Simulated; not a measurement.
# CdSe (P6_3mc): Cd_i (6-fold void), q = +1

Wanted: the geometry of Cd_i (6-fold void) at charge +1 in CdSe (P6_3mc), and the states that it brings. We take a cell of 72 host atoms with 1 Cd put in.

Program: an electronic-structure code. Level of theory: plane-wave PAW DFT, r2SCAN and PBEsol; relaxation and single points of a defect supercell at fixed charge in a uniform background. Results are calculated unless marked as measured.

### Step 1. The starting structure

The cell holds 73 atoms: 37 Cd and 36 Se. Cell: a = 13.023 Å, b = 13.023 Å, c = 14.159 Å, α = 90.0°, β = 90.0°, γ = 120.0°. It derives from CdSe (space group P6_3mc). Nearest the centre at fractional (0.278, 0.722, 0.094): Cd73 at 0.00 Å, Cd18 at 2.54 Å, Se24 at 2.54 Å, Cd41 at 2.55 Å, Se43 at 2.55 Å, Se11 at 2.55 Å, Cd9 at 2.55 Å, Cd42 at 3.98 Å. The cell carries charge +1.

As a file:

```xyz
73
Lattice="13.0227 0.0000 0.0000 -6.5113 11.2780 0.0000 0.0000 0.0000 14.1593" Properties=species:S:1:pos:R:3 pbc="T T T"
Cd    0.0000    2.5062    0.0004
Cd    2.1704    1.2531    3.5402
Se    0.0000    2.5062    2.6615
Se    2.1704    1.2531    6.2014
Cd    0.0000    2.5062    7.0801
Cd    2.1704    1.2531   10.6199
Se    0.0000    2.5062    9.7412
Se    2.1704    1.2531   13.2810
Cd   -2.1704    6.2655    0.0004
Cd    0.0000    5.0124    3.5402
Se   -2.1704    6.2655    2.6615
Se    0.0000    5.0124    6.2014
Cd   -2.1704    6.2655    7.0801
Cd    0.0000    5.0124   10.6199
Se   -2.1704    6.2655    9.7412
Se    0.0000    5.0124   13.2810
Cd   -4.3409   10.0249    0.0004
Cd   -2.1704    8.7718    3.5402
Se   -4.3409   10.0249    2.6615
Se   -2.1704    8.7718    6.2014
Cd   -4.3409   10.0249    7.0801
Cd   -2.1704    8.7718   10.6199
Se   -4.3409   10.0249    9.7412
Se   -2.1704    8.7718   13.2810
Cd    4.3409    2.5062    0.0004
Cd    6.5113    1.2531    3.5402
Se    4.3409    2.5062    2.6615
Se    6.5113    1.2531    6.2014
Cd    4.3409    2.5062    7.0801
Cd    6.5113    1.2531   10.6199
Se    4.3409    2.5062    9.7412
Se    6.5113    1.2531   13.2810
Cd    2.1704    6.2655    0.0004
Cd    4.3409    5.0124    3.5402
Se    2.1704    6.2655    2.6615
Se    4.3409    5.0124    6.2014
Cd    2.1704    6.2655    7.0801
Cd    4.3409    5.0124   10.6199
Se    2.1704    6.2655    9.7412
Se    4.3409    5.0124   13.2810
Cd    0.0000   10.0249    0.0004
Cd    2.1704    8.7718    3.5402
Se    0.0000   10.0249    2.6615
Se    2.1704    8.7718    6.2014
Cd    0.0000   10.0249    7.0801
Cd    2.1704    8.7718   10.6199
Se    0.0000   10.0249    9.7412
Se    2.1704    8.7718   13.2810
Cd    8.6818    2.5062    0.0004
Cd   10.8522    1.2531    3.5402
Se    8.6818    2.5062    2.6615
Se   10.8522    1.2531    6.2014
Cd    8.6818    2.5062    7.0801
Cd   10.8522    1.2531   10.6199
Se    8.6818    2.5062    9.7412
Se   10.8522    1.2531   13.2810
Cd    6.5113    6.2655    0.0004
Cd    8.6818    5.0124    3.5402
Se    6.5113    6.2655    2.6615
Se    8.6818    5.0124    6.2014
Cd    6.5113    6.2655    7.0801
Cd    8.6818    5.0124   10.6199
Se    6.5113    6.2655    9.7412
Se    8.6818    5.0124   13.2810
Cd    4.3409   10.0249    0.0004
Cd    6.5113    8.7718    3.5402
Se    4.3409   10.0249    2.6615
Se    6.5113    8.7718    6.2014
Cd    4.3409   10.0249    7.0801
Cd    6.5113    8.7718   10.6199
Se    4.3409   10.0249    9.7412
Se    6.5113    8.7718   13.2810
Cd   -1.0773    8.1406    1.3310
```

Screening for the image-charge correction: ε∞ = (8.02, 8.02, 8.09), ε0 = (11.43, 11.43, 12.09), computed on the host (DFPT, PBEsol, on the r2SCAN cell), and a cell off the functional's own equilibrium shifts the ionic part.

The cell's shortest repeat is 13.0 Å.

The total moment is held at 1 μB.

### Step 2. Relaxation, r2SCAN

Random displacements of about 0.05 Å break the site symmetry at the start, so that the relaxation can reach a distorted minimum if there is one. Forces are taken at one point at (¼, ¼, ¼). The cell holds 1 electron fewer than the neutral one, with a uniform background that keeps it neutral on the whole. The electron count is odd, so at least one spin is unpaired; this run locks the moment at 1 μB.

Input file qp1_M1.relax/input.yaml:

```yaml
crystal:
  lattice:
    - [4.34089859, 0.0, 0.0]
    - [-2.1704493, 3.75932846, 0.0]
    - [0.0, 0.0, 7.07966368]
  atoms:
    - { symbol: Cd, position: [0.33333333, 0.66666667, 5.722e-05] }
    - { symbol: Cd, position: [0.66666667, 0.33333333, 0.50005722] }
    - { symbol: Se, position: [0.33333333, 0.66666667, 0.37594278] }
    - { symbol: Se, position: [0.66666667, 0.33333333, 0.87594278] }
  supercell: [3, 3, 2]
  defects:
    - { interstitial: { symbol: Cd, position: [0.278183, 0.721817, 0.094] } }
total_charge: 1
basis:
  ecutwfc: 500
  xc_grid: 2
hamiltonian:
  xc: r2scan
  pseudopotentials: { kind: paw, paw: { folder: soft_1 } }
kpoints:
  mp_grid: { grid: [1, 1, 1], shift: [0.25, 0.25, 0.25] }
magnetization:
  spin_polarized: true
  initial_magnetization: 1
  spin_locking: { lock_magnetization: hard }
scf:
  occupations: { method: fixed }
  max_iter: 60
output:
  forces: true
  charged_corrections:
    epsilon: [8.02, 8.02, 8.09]
    static_epsilon: [11.43, 11.43, 12.09]
relax:
  f_tol: 0.02
  max_steps: 80
  random_displacement: { amplitude: 0.05, seed: 3710 }
checkpoint:
  write: "../qp1_M1.relax.run"
  compress: false
  write_wavefunctions: true
  write_every: 100000
```

Started as:

```sh
dft run input.yaml --threads 6 --pin off --max-ram 37683MiB --backend cuda --events-out ev --progress --plain --runs-dir out
```

Numbers of over 12 decimals in the logs are rounded to 6 here.

The program printed:

```text
[... repeated set-up lines and file paths are left out, and long positions are rounded to six places ...]
Warning: This run holds its total moment fixed (magnetization.spin_locking.lock_magnetization: hard) and mixes its density by anderson or broyden (scf.mixing.algorithm, typed or taken by auto). [...]
Engine: dft, x86_64-unknown-linux-gnu
Pseudopotentials: kind: paw
Pseudopotential: Cd, paw, valence charge 20, recommended cutoff 500 eV (meta_gga), soft_1/Cd.paw
Pseudopotential: Se, paw, valence charge 16, recommended cutoff 500 eV (meta_gga), soft_1/Se.paw
Functional definition: r2SCAN
  parameter k0 = 0.174
  parameter k1 = 0.065
  parameter a1 = 4.9479
  exchange = r2scan_x(k0 = k0, k1 = k1, a1 = a1)
  correlation = r2scan_c
device memory: the entry about to start is reckoned to put 18.1 GiB on a device that reports 59.9 GiB free
GPU FFT provider: cuFFT
GPU libraries: cuBLAS 13.8.2, cuFFT 12.4.0, cuSOLVER 12.3.4
Crystal: 73 atoms, lattice volume = 2079.577 Å³
Basis set: ecut = 500 eV, 52785 PW (Γ), exchange–correlation on 192×192×216 points (8 copies of the dense FFT grid, shifted against one another)
Bands: 790, of which v1, the nominal top of the filled ones, is band 658 counted from 1 (657 counted from 0)
Symmetry: 1 space group operations
k-points: 1
Non-local potential: Cd, projectors of the file, l = 0: 3, l = 1: 2, l = 2: 2, l = 3: 1
Non-local potential: Se, projectors of the file, l = 0: 2, l = 1: 2, l = 2: 3, l = 3: 1
PAW form: soft (Blöchl's): semilocal exchange-correlation on the pseudo side does not see the compensation charge
PAW frozen core: Cd, regenerated for the run's functional (the file was generated under x = pbe(κ = 0.804, μ = 0.219515), c = pbe(β = 0.066725))
PAW frozen core: Se, regenerated for the run's functional (the file was generated under x = pbe(κ = 0.804, μ = 0.219515), c = pbe(β = 0.066725))
PAW one-centre angular grid: Cd, 590 points (default); XC on 160 Gauss nodes
PAW one-centre angular grid: Se, 590 points (default); XC on 160 Gauss nodes
Initial density: superposition of atomic densities (chi_scale 0.1, normalization cell, long waves kept (reshape's long-wave potential 0.26 eV rms))
Starting moments: Σ|m| = 1 μB on 73 of 73 sites
Initial wavefunctions: pseudopotential atomic-orbital guess
GPU buffer pool allocated for 995328 grid points (all kernels)
GPU transforms: local potential and band sums: pruned to the plane-wave sphere, on 96×96×108
Functional: x = r2scan, c = r2scan; τ floored in thin density (d = 2e-4 eV/Å³)
SCF iter   1: F=—  HF=-503213.447103 eV  |F-HF|=—  |Δ(HF+E_count)|=         —  Δρ=2.63e-2 (↑2.63e-2 ↓2.63e-2)  dr2=5.55e1  dr2_τ=3.22e-2  dr2_m=4.28e-2  M=1.000 μB ∫|m|=1.025 μB  β_m=1.20  ethr=3.10e-3  ⟨swp⟩=4.0  Hψ=4442  notcnv=0  defer=258
preconditioner: auto → Resta (q_TF=auto, 2.528 Å⁻¹)  ε∞=3.5  [insulator: Δε(μ)=0.898 eV  Ē_g=13.310 eV  n_scr=562 (ndim 8)  ℏωp=20.9 eV  f_vac=0.171  ε∞_Penn≈3.5]
spin=Collinear: Resta preconditioning applied to the charge; magnetization (m = ρ↑ − ρ↓) channel mixes plain (no charge-response kernel on spin).
SCF iter   2: F=—  HF=-503201.818308 eV  |F-HF|=—  |Δ(HF+E_count)|=    1.16e1  Δρ=1.57e-2 (↑1.56e-2 ↓1.57e-2)  dr2=1.83e1  dr2_τ=1.74e-1  dr2_m=1.48e-3  M=1.000 μB ∫|m|=1.153 μB  β_m=1.20  ethr=3.10e-3  ⟨swp⟩=2.5  Hψ=2354  notcnv=0  defer=254  κ⁻¹=1.0e0(r=1)
SCF iter   3: F=—  HF=-503197.601572 eV  |F-HF|=—  |Δ(HF+E_count)|=    4.22e0  Δρ=6.23e-3 (↑6.23e-3 ↓6.02e-3)  dr2=1.77e0  dr2_τ=1.02e-2  dr2_m=2.66e-3  M=1.000 μB ∫|m|=1.183 μB  β_m=1.20  ethr=1.39e-3  ⟨swp⟩=3.0  Hψ=1928  notcnv=0  defer=261  κ⁻¹=1.6e-2(r=2)
SCF iter   4: F=—  HF=-503197.527261 eV  |F-HF|=—  |Δ(HF+E_count)|=   7.43e-2  Δρ=3.31e-3 (↑3.12e-3 ↓3.31e-3)  dr2=5.63e-1  dr2_τ=2.70e-3  dr2_m=1.67e-3  M=1.000 μB ∫|m|=1.143 μB  β_m=1.20  ethr=1.35e-4  ⟨swp⟩=2.0  Hψ=1761  notcnv=0  defer=261  κ⁻¹=7.8e-3(r=3)
SCF iter   5: F=—  HF=-503197.593834 eV  |F-HF|=—  |Δ(HF+E_count)|=   6.66e-2  Δρ=6.59e-4 (↑6.13e-4 ↓6.59e-4)  dr2=4.79e-2  dr2_τ=2.45e-4  dr2_m=6.29e-4  M=1.000 μB ∫|m|=1.139 μB  β_m=1.20  ethr=4.28e-5  ⟨swp⟩=3.0  Hψ=2572  notcnv=0  defer=261  κ⁻¹=5.9e-4(r=4)
SCF iter   6: F=—  HF=-503197.602749 eV  |F-HF|=—  |Δ(HF+E_count)|=   8.91e-3  Δρ=4.70e-4 (↑4.70e-4 ↓4.37e-4)  dr2=2.19e-2  dr2_τ=5.80e-5  dr2_m=1.23e-4  M=1.000 μB ∫|m|=1.146 μB  β_m=1.20  ethr=3.64e-6  ⟨swp⟩=2.5  Hψ=1986  notcnv=0  defer=261  κ⁻¹=2.7e-4(r=5)
SCF iter   7: F=—  HF=-503197.611542 eV  |F-HF|=—  |Δ(HF+E_count)|=   8.79e-3  Δρ=2.07e-4 (↑1.85e-4 ↓2.07e-4)  dr2=2.47e-3  dr2_τ=2.50e-5  dr2_m=4.89e-5  M=1.000 μB ∫|m|=1.149 μB  β_m=1.20  ethr=1.66e-6  ⟨swp⟩=2.0  Hψ=2606  notcnv=0  defer=261  κ⁻¹=2.9e-5(r=6)
SCF iter   8: F=—  HF=-503197.610710 eV  |F-HF|=—  |Δ(HF+E_count)|=   8.32e-4  Δρ=1.16e-4 (↑1.15e-4 ↓1.16e-4)  dr2=9.25e-4  dr2_τ=5.67e-6  dr2_m=2.53e-6  M=1.000 μB ∫|m|=1.144 μB  β_m=1.20  ethr=1.88e-7  ⟨swp⟩=2.5  Hψ=2863  notcnv=0  defer=260  κ⁻¹=7.1e-6(r=7)
SCF iter   9: F=—  HF=-503197.611253 eV  |F-HF|=—  |Δ(HF+E_count)|=   5.43e-4  Δρ=4.12e-5 (↑4.00e-5 ↓4.12e-5)  dr2=1.52e-4  dr2_τ=1.69e-6  dr2_m=2.82e-6  M=1.000 μB ∫|m|=1.145 μB  β_m=1.20  ethr=7.03e-8  ⟨swp⟩=2.0  Hψ=2639  notcnv=0  defer=261  κ⁻¹=2.5e-6(r=8)
SCF iter  10: F=—  HF=-503197.611347 eV  |F-HF|=—  |Δ(HF+E_count)|=   9.42e-5  Δρ=2.30e-5 (↑2.30e-5 ↓2.27e-5)  dr2=3.53e-5  dr2_τ=2.89e-7  dr2_m=1.65e-7  M=1.000 μB ∫|m|=1.145 μB  β_m=1.20  ethr=1.16e-8  ⟨swp⟩=2.5  Hψ=2270  notcnv=0  defer=261  κ⁻¹=1.1e-6(r=8)
SCF iter  11: F=-503197.611374 eV  HF=-503197.611368 eV  |F-HF|=6.23e-6  |Δ(HF+E_count)|=   2.09e-5  Δρ=1.26e-5 (↑1.22e-5 ↓1.26e-5)  dr2=7.79e-6  dr2_τ=1.09e-7  dr2_m=6.85e-8  M=1.000 μB ∫|m|=1.145 μB  ethr=7.60e-10  ⟨swp⟩=4.0  Hψ=4513  notcnv=0
SCF 1 converged in 11 iterations: F = -503197.611374 eV  dr2 = 7.79e-6
  greatest PAW one-centre occupation: 1.002 electrons in one spin orbital (limit 2), on the Cd atom at site 72 (counted from 0), in its partial waves of l = 0
relax step   1: F+E_penalty+E_count = -503197.61137399 eV  Δ(F+E_penalty+E_count) = +0.000e0 eV  max|allowed force component| = 2.725e0 eV/Å  Δτ_max = 0.0000 Å  (11 SCF iters, dr2 threshold 1.00e-5 eV, accepted)
[... the SCF cycles and remarks between the steps are left out from here to the last step ...]
relax step   2: F+E_penalty+E_count = -503199.60562738 eV  Δ(F+E_penalty+E_count) = -1.994e0 eV  max|allowed force component| = 7.481e-1 eV/Å  Δτ_max = 0.1947 Å  (8 SCF iters, dr2 threshold 1.00e-4 eV, accepted)
[...]
SCF iter   5: F=—  HF=-503200.409129 eV  |F-HF|=—  |Δ(HF+E_count)|=   3.06e-2  Δρ=3.54e-5 (↑3.46e-5 ↓3.54e-5)  dr2=6.43e-5  dr2_τ=8.88e-7  dr2_m=6.37e-7  M=1.000 μB ∫|m|=1.156 μB  β_m=1.20  ethr=1.51e-8  ⟨swp⟩=2.0  Hψ=2639  notcnv=0  defer=256  κ⁻¹=7.9e-5(r=4)
SCF iter   6: F=—  HF=-503200.409183 eV  |F-HF|=—  |Δ(HF+E_count)|=   5.36e-5  Δρ=1.43e-5 (↑1.43e-5 ↓1.33e-5)  dr2=1.14e-5  dr2_τ=7.22e-8  dr2_m=1.73e-7  M=1.000 μB ∫|m|=1.156 μB  β_m=1.20  ethr=4.89e-9  ⟨swp⟩=2.0  Hψ=2639  notcnv=0  defer=256  κ⁻¹=3.5e-5(r=5)
SCF iter   7: F=—  HF=-503200.409185 eV  |F-HF|=—  |Δ(HF+E_count)|=   2.47e-6  Δρ=8.27e-6 (↑7.79e-6 ↓8.27e-6)  dr2=2.96e-6  dr2_τ=2.40e-8  dr2_m=3.64e-8  M=1.000 μB ∫|m|=1.156 μB  β_m=1.20  ethr=8.69e-10  ⟨swp⟩=2.5  Hψ=2637  notcnv=0  defer=256  κ⁻¹=1.1e-5(r=6)
SCF iter   8: F=—  HF=-503200.409187 eV  |F-HF|=—  |Δ(HF+E_count)|=   1.26e-6  Δρ=3.62e-6 (↑3.60e-6 ↓3.62e-6)  dr2=5.14e-7  dr2_τ=8.69e-9  dr2_m=6.42e-9  M=1.000 μB ∫|m|=1.156 μB  β_m=1.20  ethr=2.25e-10  ⟨swp⟩=2.0  Hψ=2563  notcnv=0  defer=256  κ⁻¹=2.2e-6(r=7)
SCF iter   9: F=—  HF=-503200.409187 eV  |F-HF|=—  |Δ(HF+E_count)|=   6.26e-7  Δρ=2.13e-6 (↑2.13e-6 ↓2.12e-6)  dr2=1.69e-7  dr2_τ=2.73e-9  dr2_m=3.21e-10  M=1.000 μB ∫|m|=1.156 μB  β_m=1.20  ethr=3.91e-11  ⟨swp⟩=2.5  Hψ=2639  notcnv=0  defer=256  κ⁻¹=2.5e-7(r=8)
SCF iter  10: F=-503200.409187 eV  HF=-503200.409187 eV  |F-HF|=3.21e-8  |Δ(HF+E_count)|=   2.70e-7  Δρ=1.03e-6 (↑1.03e-6 ↓1.03e-6)  dr2=3.87e-8  dr2_τ=5.73e-10  dr2_m=3.30e-10  M=1.000 μB ∫|m|=1.156 μB  ethr=7.60e-12  ⟨swp⟩=3.0  Hψ=4136  notcnv=0
SCF 9 converged in 10 iterations: F = -503200.409187 eV  dr2 = 3.87e-8
relax step   9: F+E_penalty+E_count = -503200.40918746 eV  Δ(F+E_penalty+E_count) = -2.901e-3 eV  max|allowed force component| = 1.304e-2 eV/Å  Δτ_max = 0.0285 Å  (10 SCF iters, accepted)
NSCF: frozen V_eff on 1 k-points
the band table was solved once a step of the walk had ended and its energy, with any forces and stress, was formed, with the checks that follow a solve (6366 applications of the Hamiltonian). They found nothing against the state; [...]
iter 1 solved again at ethr=2.95e-12 eV; its pass at ethr=3.10e-3 eV (dr2=3.88e-8 eV) is discarded
SCF iter   1: F=—  HF=-503200.409187 eV  |F-HF|=—  |Δ(HF+E_count)|=         —  Δρ=1.03e-6 (↑1.03e-6 ↓1.03e-6)  dr2=3.87e-8  dr2_τ=5.72e-10  dr2_m=3.28e-10  M=1.000 μB ∫|m|=1.156 μB  β_m=1.20  ethr=2.95e-12  ⟨swp⟩=2.0  Hψ=5701  notcnv=0
SCF iter   2: F=-503200.409187 eV  HF=-503200.409187 eV  |F-HF|=1.99e-8  |Δ(HF+E_count)|=   1.57e-8  Δρ=7.78e-7 (↑7.78e-7 ↓7.77e-7)  dr2=2.44e-8  dr2_τ=3.12e-10  dr2_m=1.62e-11  M=1.000 μB ∫|m|=1.156 μB  ethr=2.94e-12  ⟨swp⟩=2.0  Hψ=2903  notcnv=0
SCF 10 converged in 2 iterations: F = -503200.409187 eV  dr2 = 2.44e-8
NSCF: frozen V_eff on 1 k-points
the band table was solved once a step of the walk had ended and its energy, with any forces and stress, was formed, with the checks that follow a solve (4792 applications of the Hamiltonian). They found nothing against the state; [...]
SCF converged after 2 iterations
Stability not checked: this state was not tested for a lower state beside it, because the mixer in use, unlike msr1, does not test its closes by its own steps (another_mixer; see scf.mixing.algorithm and scf.lower_state_search)
Magnetization: 1.0000 μB (658.0000 up, 657.0000 down)
Absolute magnetization: 1.1625 μB (∫|ρ↑−ρ↓|, with the PAW one-centre terms)
Spin contamination: 0.0025 ħ² per cell (⟨S²⟩ above its minimum at these occupations)
Per-site moments (μB) at R_I (Å): [(0.0021481, 1.090455), (-2.9867675021067604e-5, 1.093024), (-4.31215164264953e-5, 1.083716), [... 70 left out ...]
Free energy (F): -503200.409187 eV
Harris-Foulkes:  -503200.409187 eV  (|F-HF|=1.99e-8)
Internal energy: -503200.409187 eV  (E = F + TS)
E sigma→0 (E₀):  -503200.409187 eV
Fermi energy:    8.207771 (↑ 8.207771, ↓ 6.607795) eV
--- Per-component energies (eV) ---
  E_band       = -34365.514419
  E_kinetic    = 20288.950095
  E_local      = -244388.858118  (includes V_loc(G=0)·N_el)
  E_nonlocal   = -8250.857640
  E_hartree    = 118709.820822
  E_xc         = -8396.920229
  E_vxc        = -11498.477351  (∫ρ·V_xc dr)
  E_paw        = -229619.017311  (= ΣΔE_a)
  E_vpaw       = -28659.199726  (= ΣTr[D̂ρ^β])
  E_aug_tail   = 0.000244  (compensation charges beyond the density's cutoff)
  E_vtau       = 723.286670  (kinetic-family band-sum trace: ∫τ·v_τ [+ j·A + Jᵃ·Aᵃ] dr)
  E_ewald      = -151459.099394
  E_core_change = -84.427656  (= ΣΔE_core)
  E_smearing   = -0.000000  (= −TS)
  E_closure    = 0.000000  (closes the sum)
  E_deformation_potential = 12.734203  (in the stress; not in F)
  Σ components = -503200.409187   (vs F -503200.409187, Δ=0.00e0)
--- Forces (eV/Å), atoms counted from 1 ---
  atom   1  Cd    -0.00026898     0.00180703    -0.00658049
  atom   2  Cd    -0.00113344    -0.00344158     0.00282538
  [... 6 atoms left out ...]
  atom   9  Cd    -0.01248617     0.00580142    -0.00352518
  [... 1 atom left out ...]
  atom  11  Se     0.00558460    -0.00101895     0.00331858
  [... 4 atoms left out ...]
  atom  16  Se     0.00877426    -0.00546407     0.00377433
  [... 1 atom left out ...]
  atom  18  Cd     0.00301696    -0.00145110    -0.00888926
  [... 5 atoms left out ...]
  atom  24  Se     0.00818502    -0.00430240     0.00422210
  [... 16 atoms left out ...]
  atom  41  Cd    -0.01115107     0.00727049    -0.00368408
  atom  42  Cd    -0.00242945     0.00194547     0.00039196
  atom  43  Se     0.00364603    -0.00453681     0.00308562
  [... 4 atoms left out ...]
  atom  48  Se     0.00710044    -0.00647785     0.00353222
  [... 24 atoms left out ...]
  atom  73  Cd    -0.00513042     0.00334650     0.00036682
  max |Σ_I F_I| component: 9.55e-4 eV/Å
--- Charged-cell corrections in eV (Makov–Payne, q = +1.000 e, ε = [11.430, 11.430, 12.090]) ---
  F (periodic)     = -503200.409187  (uncorrected; the corrections below are reported, never added to it)
  E_corr1          = +0.137775  (monopole, q²α_M/2ε̄L, of the cell on which ε is isotropic)
  F Makov-Payne    = -503200.271412  (F + E_corr1; no measured alignment; for a localised charge, not one spread in a band: unchecked)
  no potential alignment in this run, which stands beside a crystal: run the host's input off dft write-host-input, and read the two finished runs by dft place-levels (neither reads a slab, a wire or a sheet, whose cell leaves a vacuum)
--- Band table (eV) ---
  k-point 0 ↑: bands = ["-97.8825", "-97.7494", "-97.7483", "-97.7478", [... 782 left out ...] "15.2382", "15.2762", "15.2914", "15.3376"]
  k-point 0 ↓: bands = ["-97.8634", "-97.7445", "-97.7430", "-97.7429", [... 782 left out ...] "15.2452", "15.2874", "15.3025", "15.3446"]
--- Relaxed structure (9 steps of the walk, 9 accepted, 0 SCFs on fresh bases) ---
  F+E_penalty+E_count = -503200.40918746 eV   max|allowed force component| = 1.304e-2 eV/Å
  atoms:
    - { symbol: Cd, position: [0.108727, 0.221950, -0.000877] }
    - { symbol: Cd, position: [0.220588, 0.110909, 0.251090] }
    [... 6 atoms left out ...]
    - { symbol: Cd, position: [0.099816, 0.551751, -0.006882] }
    [... 1 atom left out ...]
    - { symbol: Se, position: [0.107430, 0.555084, 0.190158] }
    [... 4 atoms left out ...]
    - { symbol: Se, position: [0.219540, 0.443562, 0.936394] }
    [... 1 atom left out ...]
    - { symbol: Cd, position: [0.217717, 0.781818, 0.255999] }
    [... 5 atoms left out ...]
    - { symbol: Se, position: [0.219985, 0.779446, 0.937052] }
    [... 16 atoms left out ...]
    - { symbol: Cd, position: [0.447659, 0.899885, -0.006991] }
    - { symbol: Cd, position: [0.561054, 0.780958, 0.255559] }
    - { symbol: Se, position: [0.444401, 0.892189, 0.190212] }
    [... 4 atoms left out ...]
    - { symbol: Se, position: [0.555214, 0.779348, 0.936520] }
    [... 24 atoms left out ...]
    - { symbol: Cd, position: [0.332247, 0.667545, 0.097113] }
```

The job ended after 64 s (1 × NVIDIA H100 80GB HBM3 with 6 threads of AMD EPYC 7R13 (Zen 3), shared host; peak memory 6.8 GiB).

Step by step:

| step | energy less that of the first step (eV) | largest force component (eV/Å) |
| --- | --- | --- |
| 1 | 0.0000 | 2.7247 |
| 2 | -1.9943 | 0.7481 |
| 3 | -2.3429 | 0.5652 |
| 4 | -2.5067 | 0.4686 |
| 5 | -2.6330 | 0.3883 |
| 6 | -2.7340 | 0.2422 |
| 7 | -2.7897 | 0.0832 |
| 8 | -2.7949 | 0.0496 |
| 9 | -2.7978 | 0.0130 |

The atoms that moved most (Å, from the sites as typed, ahead of the random displacement, the mean shift of all atoms taken out):

| atom | dx | dy | dz | length |
| --- | --- | --- | --- | --- |
| Cd73 | 1.064 | -0.610 | 0.042 | 1.227 |
| Cd41 | -0.023 | 0.126 | -0.102 | 0.163 |
| Cd9 | -0.116 | -0.041 | -0.100 | 0.159 |
| Cd33 | 0.070 | -0.045 | -0.114 | 0.142 |
| Cd18 | -0.079 | 0.047 | 0.082 | 0.123 |
| Cd10 | -0.004 | -0.070 | 0.075 | 0.103 |
| Cd42 | 0.057 | 0.038 | 0.076 | 0.102 |
| Cd26 | -0.002 | 0.082 | 0.045 | 0.094 |

The largest force component ends at 0.0130 eV/Å, within the tolerance of 0.02 eV/Å. The energy fell by 2.80 eV, counted from the randomly displaced start.

Neighbours of Cd73 at the end:

| atom | distance (Å) |
| --- | --- |
| Se35 | 2.856 |
| Se43 | 2.856 |
| Se11 | 2.857 |
| Cd33 | 3.001 |
| Cd41 | 3.006 |
| Cd9 | 3.007 |
| Se48 | 3.390 |
| Se24 | 3.395 |
| Se16 | 3.400 |
| Cd42 | 3.419 |
| Cd18 | 3.423 |
| Cd10 | 3.424 |

(Continued in part 2 of 2.)

[Logs are printed without paths, hosts, clocks, repeated set-up lines and the standing remarks that a program may print on its own settings, such as how far it seeks lower states.]

[Hosts, paths, dates, database ids (printed as entryN), source tags and the programs' standing remarks are cut or masked in the printed files.]

[A defect's name tells the site on which it was built; relaxed atoms can leave that site.]

[For some hosts the program warned that the k-mesh of the response run may be too coarse for force constants and the static dielectric constant; such warnings are not shown here.]
